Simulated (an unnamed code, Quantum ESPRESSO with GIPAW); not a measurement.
# From a shielding tensor to span, skew and asymmetry: 17O in SiO2

A GIPAW calculation (PBEsol, plane-wave PAW, Quantum ESPRESSO with GIPAW in a patched development version; no macroscopic shape term) gives this shielding tensor, in ppm and Cartesian axes, for one O site of SiO2 (atom 7; bridging Si-O-Si, 154°; site symmetry m):

```
    231.16       -0.41      -43.40
      0.37      183.19        0.37
    -43.40       -0.41      231.16
```

The cell is the I-43m form of a database entry, atoms relaxed, static and at 0 K.

**Task.** Find the isotropic shielding, the principal values, span and skew, and the reduced anisotropy and asymmetry.

1. The isotropic value is a third of the trace: (231.16 + 183.19 + 231.16) / 3 = 215.2 ppm.

2. Line positions depend to first order on the symmetric part alone, (σ + σᵀ)/2. The antisymmetric part, at most 0.4 ppm here, drops out. Less the isotropic value, the symmetric part is

```
     15.99       -0.02      -43.40
     -0.02      -31.98       -0.02
    -43.40       -0.02       15.99
```

3. For this traceless matrix D, let p = tr(D²)/6 = 883.5 and q = det(D)/2 = 26030. With φ = arccos(q / p^(3/2)) / 3 = 2.54°, the eigenvalues are 2√p cos(φ + 120°·m): 59.4, -27.4 and -32.0. So σ11 = 183.2, σ22 = 187.8 and σ33 = 274.6 ppm.

4. Span Ω = σ33 − σ11 = 91.4 ppm. Skew κ = 3(σ_iso − σ22)/Ω = 0.90.

5. In the Haeberlen order, zz is the value farthest from σ_iso (274.6), yy the nearest (187.8). The reduced anisotropy is σ_zz − σ_iso = 59.4 ppm and η = (σ_yy − σ_xx)/(σ_zz − σ_iso) = 0.08.

6. From the shielding alone, a static powder pattern of a rigid site is 91.4 ppm wide, with its peak 86.8 ppm from the most shielded edge; the quadrupolar coupling of this nucleus reshapes it and can swamp it.

Measured cost of this study's runs, whether or not they are used above (PBEsol, SiO2, 18 atoms, k-mesh 2×2×2, cutoff 55 Ry), all on 4 MPI ranks of Arm Neoverse V1, shared host:

| program | run | wall time |
| --- | --- | --- |
| Quantum ESPRESSO's pw.x | SCF | 2.4 min |
| Quantum ESPRESSO's gipaw.x | NMR shieldings | 11 min |

Each time is that of one step. Some steps read the files of earlier runs, which need not all be listed here.

[Banner, clock, file and message-heading lines were taken out of the pw.x and gipaw.x logs.]

[Logs are printed without paths, hosts, clocks, repeated set-up lines and the standing remarks that a program may print on its own settings, such as how far it seeks lower states.]

[Hosts, paths, dates, database ids (printed as entryN), source tags and the programs' standing remarks are cut or masked in the printed files.]

[This study's Quantum ESPRESSO runs used a patched development version (8.0dev).]
